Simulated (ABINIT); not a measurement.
# GaS (P6_3/mmc): G0W0 with and without spin-orbit coupling, part 2 of 2

Aim: spinor G0W0 for GaS (P6_3/mmc) beside the scalar-relativistic result.

ABINIT 10.8.3; PBE and many-body steps on it, plane waves. Known limits of the many-body steps: not at the basis limit; screening head approximate; no spin-orbit coupling in some runs; coarse k mesh.

So far. Step 4 (Scalar-relativistic): The gap on the mesh goes from 1.64 eV to 2.75 eV, a correction of +1.10 eV. Step 5 (Empty states on the mesh, 3×3×1 mesh, 294 bands): On this mesh the gap is 1.642 eV.

### 7. With spin-orbit coupling

This step: G0W0 on PBE with spin-orbit coupling, plane waves, norm-conserving pseudopotentials.

run.abi

```
acell 3*1.0 Angstrom
rprim 
  3.585000000019 -0.000000000004 0.000000000000
  -1.792500000006 3.104701072586 0.000000000000
  0.000000000000 0.000000000000 15.500000000000
ntypat 2
znucl 31 16
natom 8
typat 1 1 1 1 2 2 2 2
xred 
  0.333333333333 0.666666666667 0.170000000000
  0.666666666667 0.333333333333 0.670000000000
  0.333333333333 0.666666666667 0.330000000000
  0.666666666667 0.333333333333 0.830000000000
  0.333333333333 0.666666666667 0.600000000000
  0.666666666667 0.333333333333 0.100000000000
  0.333333333333 0.666666666667 0.900000000000
  0.666666666667 0.333333333333 0.400000000000
pp_dirpath "pseudos"
pseudos "Ga.upf, S.upf"
ecut 45
nspinor 2
ngkpt 3 3 1
nshiftk 1
shiftk 0 0 0
kptopt 1
chksymbreak 0
istwfk *1
occopt 1
irdwfk 1
optdriver 4
nband 268
gwcalctyp 0
ecutsigx 45
symsigma 0
nkptgw 1
kptgw 
  0.0000000000 0.0000000000 0.0000000000
bdgw 
  105 112
ecuteps 3.5
irdscr 1
ppmodel 1
indata_prefix "in"
outdata_prefix "out"
tmpdata_prefix "tmp"
gwmem 10
```

Run with:

```sh
OMP_NUM_THREADS=1 mpirun -n 8 abinit run.abi > log
```

Numbers of over 12 decimals in the logs are rounded to 6 here.

Log:

```text
.Version 10.8.3 of ABINIT. v10.8.2 released Aug 2026.

 Symmetries : space group P6_3/m m c (#194); Bravais hP (primitive hexag.)
[... echo of the input left out ...]
== DATASET  1 ==================================================================
-   mpi_nproc: 8, omp_nthreads: 1 (-1 if OMP is not activated)

--- !DatasetInfo
iteration_state: {dtset: 1, }
dimensions: {natom: 8, nkpt: 3, mband: 268, nsppol: 1, nspinor: 2, nspden: 1, mpw: 16842, }
cutoff_energies: {ecut:  45.0, pawecutdg:  -1.0, }
electrons: {nelect:   1.08000000E+02, charge:   0.00000000E+00, occopt:   1.00000000E+00, tsmear:   1.00000000E-02, }

 SIGMA: Calculation of the GW corrections

 Based on a program developped by R.W. Godby, V. Olevano, G. Onida, and L. Reining.
 Incorporated in ABINIT by V. Olevano, G.-M. Rignanese, and M. Torrent.
.Using double precision arithmetic ; gwpc =  8

[... cell and pseudopotentials left out ...]
--------------------------------------------------------------------------------

 ==== K-mesh for the wavefunctions ====
 Number of points in the irreducible wedge :     3
[... list of points left out ...]
 Together with 24 symmetry operations and time-reversal symmetry
 yields     9 points in the full Brillouin Zone.

 ==== Q-mesh for screening function ====
 Number of points in the irreducible wedge :     3
[... list of points left out ...]
 Together with 24 symmetry operations and time-reversal symmetry
 yields     9 points in the full Brillouin Zone.

 vcoul_init : cutoff-mode = AUXILIARY_FUNCTION
 q-points for optical limit:   1
     1)      0.000010    0.000020    0.000030
 setmesh: FFT mesh size selected  =    36x   36x  180
          total number of points  =       233280

 Number of electrons calculated from density =  108.0000; Expected =  108.0000
[...]
number of symmetry operations                      24
 number of k-points in BZ                            9
 number of q-points in BZ                            9
 number of frequencies for dSigma/dE                 9
 frequency step for dSigma/dE [eV]                0.25
 number of omega for Sigma on real axis              0
 max omega for Sigma on real axis  [eV]           0.00
 zcut for avoiding poles [eV]                     0.10

 EPSILON^-1 parameters (SCR file):
 dimension of the eps^-1 matrix on file            355
 dimension of the eps^-1 matrix used               355
 number of plane-waves for wavefunctions         16751
 number of bands                                   268
 number of q-points in IBZ                           3
 number of frequencies                               2
 number of real frequencies                          1
 number of imag frequencies                          1

 matrix elements of self-energy operator (all in [eV])

 Perturbative Calculation

--- !SelfEnergy_ee
iteration_state: {dtset: 1, }
kpoint     : [   0.000,    0.000,    0.000, ]
spin       : 1
KS_gap     :    1.642
QP_gap     :    2.746
Delta_QP_KS:    1.103
data: !SigmaeeData |
     Band     E0 <VxcDFT>   SigX SigC(E0)      Z dSigC/dE  Sig(E)    E-E0       E
      105   3.143 -14.301 -17.593   2.946   0.782  -0.279 -14.572  -0.271   2.872
      106   3.143 -14.301 -17.593   2.946   0.782  -0.279 -14.572  -0.271   2.872
      107   4.534 -13.446 -15.735   2.065   0.790  -0.266 -13.623  -0.177   4.357
[...]
111   6.877 -12.991  -8.245  -3.479   0.800  -0.251 -11.977   1.014   7.891
      112   6.877 -12.991  -8.245  -3.479   0.800  -0.251 -11.977   1.014   7.891

== END DATASET(S) ==============================================================
================================================================================

 -outvars: echo values of variables after computation  --------
           etotal      0.0000000000E+00
            nband         268
             nkpt           3
          spgroup         194
 [... the other variables as echoed above ...]

 Calculation completed.
```

The job ended after 70 s (8 MPI ranks of Intel Xeon 6975P-C (Granite Rapids), shared host; peak memory 2.6 GiB).

This step gave:

```
G0W0 gap on the points computed              : 2.746 eV
starting gap on the mesh                     : 1.642 eV
k of the valence top                         : 0, 0, 0
k of the conduction bottom                   : 0, 0, 0
Z at the valence top                         : 0.79
Z at the conduction bottom                   : 0.805
least direct G0W0 gap on the computed points : 2.746 eV
```

Against G0W0 in ABINIT (3×3×1 mesh, 134 bands, screening to 95.2 eV, Godby-Needs plasmon pole), the gap moves by +0.000 eV.

### 8. The runs together

Times are wall times on 8 MPI ranks of Intel Xeon 6975P-C (Granite Rapids), shared host, good to a factor of about two. A run's time includes the screening step that it read.

```
                     run   mesh  bands  screening cutoff (eV)  DFT gap (eV)  gap on the mesh (eV)  direct (eV)  ε∞ used     time
     scalar-relativistic  3×3×1    134                   95.2         1.643                 2.746        2.746    11.41     38 s
with spin-orbit coupling  3×3×1    268                   95.2         1.642                 2.746        2.746    11.42  5.3 min
```

### 9. What came out

```yaml
scalar_relativistic: 2.746 eV
with_spin_orbit_coupling: 2.746 eV
known_limits: not at the basis limit; screening head approximate; no spin-orbit coupling in some runs; coarse k mesh
```

In words: With spin-orbit coupling: no change against scalar-relativistic. Against experiment, by with spin-orbit coupling: the direct gap of 2.75 eV lies −0.30 eV from the measured 3.05 eV (direct, 77 K, quoted 2022); the gap of 2.75 eV lies +0.23 eV from the measured 2.52 eV (optical, 2022); the gap of 2.75 eV lies +0.17 eV from the measured 2.58 eV (transport, 300 K, 2024). An exciton line or allowed optical edge lies below the quasiparticle gap by the binding energy; a forbidden edge can push the onset above it. These are gaps on the mesh, at modest bands and cutoff. The calculation has static nuclei and no excitons; a measured gap holds zero-point and thermal motion, which mostly lowers it. Bands and cutoff are finite, so the gap is not at the basis limit. The miss can reach some tenths of an eV and take either sign; the mesh is an error of its own. In the G0W0 runs levels were corrected at 1 k point alone, so a gap called «on the mesh» is the least over those, and an edge elsewhere would be missed. The 3×3×1 mesh is coarse for this cell, which bears on the long-range parts of exchange and screening. The long-wavelength limit of the screening leaves out the non-local commutator, which shifts ε∞.

[Paths, hosts, dates, memory and timing lines, banners, echoed tables and standing remarks are left out of the program output.]

[Logs are printed without paths, hosts, clocks, repeated set-up lines and the standing remarks that a program may print on its own settings, such as how far it seeks lower states.]

[Runs of the session that timed out or met a known fault of the program may be left out.]

[Hosts, paths, dates, database ids (printed as entryN), source tags and the programs' standing remarks are cut or masked in the printed files.]

[G0W0 gaps are taken among the corrected bands and points alone; a level outside them can change the order at an edge.]

[Where the unnamed code stands beside ABINIT at settings called matched, ABINIT's density can come from a denser mesh and the files from another edition; pairs whose starting gaps differed by over 0.03 eV were left out, so agreement reads better than it is.]
